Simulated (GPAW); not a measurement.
# A GW chain in GPAW: BaO (Fm-3m), part 2 of 2

Aim: the G0W0 gap of BaO (Fm-3m) on PBE, step by step.

GPAW 26.7.0; PBE and many-body steps on it, plane waves. Known limits of the many-body steps: not at the basis limit; no spin-orbit coupling.

So far. Step 3 (Bands along the symmetry lines): The gap is 1.921 eV, as in the run before at this level. Step 4 (Empty states on the mesh, 6×6×6 mesh, 228 bands): On this mesh the gap is 1.921 eV.

The database entry behind the starting cell differs from later determinations by our own check (about 0.7 % short), so it need not match the best structure at ambient conditions.

## Step 5: Screening and self-energy, 6×6×6 mesh, 218 bands, screening to 175 eV

G0W0 replaces the xc potential by the self-energy, built once from these orbitals. Only a window of levels is corrected, while the sums run over the empty bands that the input names.

This step: G0W0 on PBE, plane waves, PAW.

The input, run.py:

```python
import json
import numpy as np
from gpaw.mpi import world
from gpaw.response.g0w0 import G0W0

gw = G0W0('full.gpw',
    filename='gw',
    kpts=[0, 12],
    bands=(6, 10),
    ecut=175,
    nbands=218,
    integrate_gamma='WS',
    ppa=True)
gw.calculate()
res = {mode: {k: v for k, v in r.items() if k != 'sigma_eskwn'}
       for mode, r in gw.all_results.items()}

if world.rank == 0:
    with open('result.json', 'w') as f:
        json.dump(res, f, default=lambda x: x.tolist())
```

The run is started by

```
mpirun -n 4 gpaw python run.py
```

Numbers of over 12 decimals in the logs are rounded to 6 here.

Log:

```text
Using integrator: PointIntegrator
FrequencyGridDescriptor(from 0.000+0.000j to 0.000+27.211j eV, 2 points)
Nonperiodic BCs:  [False False False]
Using integrator: PointIntegrator
FrequencyGridDescriptor(from 0.000+0.000j to 0.000+27.211j eV, 2 points)
Nonperiodic BCs:  [False False False]
  ___  _ _ _
 |   || | | |
 | | || | | |
 |__ ||_____|
 |___|

BZ k-points: Symmetries present (total): 48

  [... matrices ...]
216 k-points: 6 x 6 x 6 Monkhorst-Pack grid + [1/12,1/12,1/12]
16 k-points in the irreducible part of the Brillouin zone
       k-points in crystal coordinates                weights
   0:     0.00000000    0.00000000    0.00000000          1/216
   1:     0.16666667    0.16666667    0.00000000          6/216
   2:     0.16666667    0.16666667    0.16666667          8/216
   3:     0.33333333    0.16666667    0.16666667         12/216
   4:     0.33333333    0.33333333   -0.33333333         12/216
   5:     0.33333333    0.33333333    0.00000000          6/216
   6:     0.33333333    0.33333333    0.16666667         24/216
   7:     0.33333333    0.33333333    0.33333333          8/216
   8:     0.50000000    0.33333333   -0.33333333         24/216
   9:     0.50000000    0.33333333   -0.16666667         12/216
          ...
  15:     0.50000000    0.50000000    0.50000000          4/216

Distributing spins, k-points and bands (1 x 2 x 4) over 4 processes
Number of blocks: 1

Quasi particle states:
k-points (IBZ indices): [0, 12]
Band range: (6, 10)
  [... matrices ...]
Computational parameters:
Plane wave cut-off: 175 eV
Number of bands: 218
Coulomb cutoff: None
Broadening: 0.1 eV

fxc modes: GW
Kernel: RPA
Using Godby-Needs plasmon-pole approximation:
  Fitting energy: i*E0, E0 = 1.000 Hartree
Summing all q:

Calculating screened Coulomb potential
No Coulomb truncation
FrequencyGridDescriptor(from 0.000+0.000j to 0.000+27.211j eV, 2 points)
Removing empty qpoint cache files...

Calculating chi0 body with:
    Ground state adapter containing:
    Number of spins: 1
    Number of kpoints: 216
    Number of irreducible kpoints: 16
    Number of completely occupied states: 8
    Number of partially occupied states: 8
    Occupied states memory: 1.6875 M / cpu

    Linear response parametrization:
    q_c: [1.3877787807814457e-17, 1.3877787807814457e-17, 1.3877787807814457e-17]
    Number of frequency points: 2
    Planewave cutoff: 175.0
    Number of bands: 218
    Number of planewaves: 229
    Broadening (eta): 1e-06
    comm.size: 4
    kncomm.size: 4
    blockcomm.size: 1

    Memory estimate of potentially large arrays:
        chi0_wGG: 1.600372 M / cpu
Integrating chi0 body.

Symmetries of q_c:
    Direct symmetries (Uq -> q): 48
    Indirect symmetries (TUq -> q): 0
In total 48 allowed symmetries.

  [... matrices ...]
16 groups of equivalent kpoints. 92.592593% reduction.

Integral kind: response function
Integrating chi0 head and wings.

Symmetries of q_c:
    Direct symmetries (Uq -> q): 48
    Indirect symmetries (TUq -> q): 0
In total 48 allowed symmetries.

  [... matrices ...]
16 groups of equivalent kpoints. 92.592593% reduction.

Integral kind: response function wings

Calculating chi0 body with:
    Ground state adapter containing:
    Number of spins: 1
    Number of kpoints: 216
    Number of irreducible kpoints: 16
    Number of completely occupied states: 8
    Number of partially occupied states: 8
[... the further q-points ...]

Results:
f:      Occupation numbers
eps:     KS-eigenvalues [eV]
vxc:     KS vxc [eV]
exx:     Exact exchange [eV]
sigma:   Self-energies [eV]
dsigma:  Self-energy derivatives
Z:       Renormalization factors
qp:      QP-energies [eV]

k-point 0 (0): (0.000, 0.000, 0.000)                GW
band       f     eps     vxc     exx   sigma  dsigma       Z      qp
                                                                   GW
   6   1.000   6.953 -19.347 -24.457   4.064  -0.326   0.754   6.165
   7   1.000   6.953 -19.347 -24.457   4.064  -0.326   0.754   6.165
   8   0.000  11.041 -11.006  -6.715  -3.841  -0.182   0.846  11.421
   9   0.000  12.069 -11.272  -6.274  -4.161  -0.183   0.845  12.777

k-point 1 (12): (0.500, 0.500, 0.000)                GW
band       f     eps     vxc     exx   sigma  dsigma       Z      qp
                                                                   GW
   6   1.000   7.178 -19.801 -24.748   3.933  -0.318   0.759   6.409
   7   1.000   7.385 -20.198 -24.983   3.775  -0.308   0.764   6.612
   8   0.000   9.306  -9.633  -5.405  -3.789  -0.175   0.851   9.680
   9   0.000  13.458 -13.593  -8.488  -4.073  -0.192   0.839  14.323
```

Wall time 5.1 min (4 MPI ranks of Arm Neoverse V1, shared host); peak memory 1.6 GiB.

Numbers from this step:

| Item | Value |
| --- | --- |
| G0W0 gap on the points computed | 3.067 eV |
| least direct G0W0 gap on the computed points | 3.067 eV |
| Z at the valence top | 0.7643 |
| Z at the conduction bottom | 0.8509 |
| starting gap on the mesh | 1.921 eV |
| k of the valence top | 0.5, 0.5, 0 |
| k of the conduction bottom | 0.5, 0.5, 0 |

The gap on the mesh goes from 1.92 eV to 3.07 eV, a correction of +1.15 eV.

Limits: finite bands, cutoff and mesh; no spin-orbit coupling. v1 is the top filled band, c1 the lowest empty one. Levels before and after the correction, in eV, zero at the valence-band top of each column:

```tsv
	conduction bottom	valence top
Kohn-Sham	1.92	0.00
G0W0	3.07	0.00
```

```tsv
	level	energy (eV)
Kohn-Sham	(0.5 0.5 0) v2	-0.207
Kohn-Sham	(0.5 0.5 0) v1	0.000
Kohn-Sham	(0.5 0.5 0) c1	1.921
Kohn-Sham	(0.5 0.5 0) c2	6.073
G0W0	(0.5 0.5 0) v2	-0.204
G0W0	(0.5 0.5 0) v1	0.000
G0W0	(0.5 0.5 0) c1	3.067
G0W0	(0.5 0.5 0) c2	7.711
```

## Step 6: Where the time went

Times are wall times on 4 MPI ranks of Arm Neoverse V1, shared host, good to a factor of about two.

```tsv
step	time	share	memory (GiB)
ground state	7.4 s	2 %	0.64
bands along the symmetry lines	7.5 s	2 %	0.68
empty states on the mesh	17 s	5 %	1.5
screening and self-energy	5.1 min	91 %	1.6
```

## Step 7: Outcome

| Quantity | Value |
| --- | --- |
| PBE gap | 1.92 eV, direct |
| G0W0 gap on the mesh | 3.07 eV |
| GW settings | 6×6×6 mesh, 218 bands, screening to 175 eV, Godby-Needs plasmon pole |
| known limits | not at the basis limit; no spin-orbit coupling |

In words: G0W0 moves the gap on the mesh from 1.92 eV to 3.07 eV (+1.15 eV), with Z of 0.76 and 0.85 at the edges. Only 2 of the mesh's irreducible points were corrected, so a valley elsewhere could overtake. The dearest step here is «screening and self-energy». Bands and cutoff are finite, so the gap is not at the basis limit. The miss can reach some tenths of an eV and take either sign; the mesh is an error of its own. These stock PAW sets were not made for GW. In the G0W0 run levels were corrected at 2 k points alone, so a gap called «on the mesh» is the least over those, and an edge elsewhere would be missed. The many-body steps are scalar-relativistic: spin-orbit coupling is not in them.

[Paths, hosts, dates, memory and timing lines, banners, echoed tables and standing remarks are left out of the program output.]

[Logs are printed without paths, hosts, clocks, repeated set-up lines and the standing remarks that a program may print on its own settings, such as how far it seeks lower states.]

[Runs of the session that timed out or met a known fault of the program may be left out.]

[Hosts, paths, dates, database ids (printed as entryN), source tags and the programs' standing remarks are cut or masked in the printed files.]
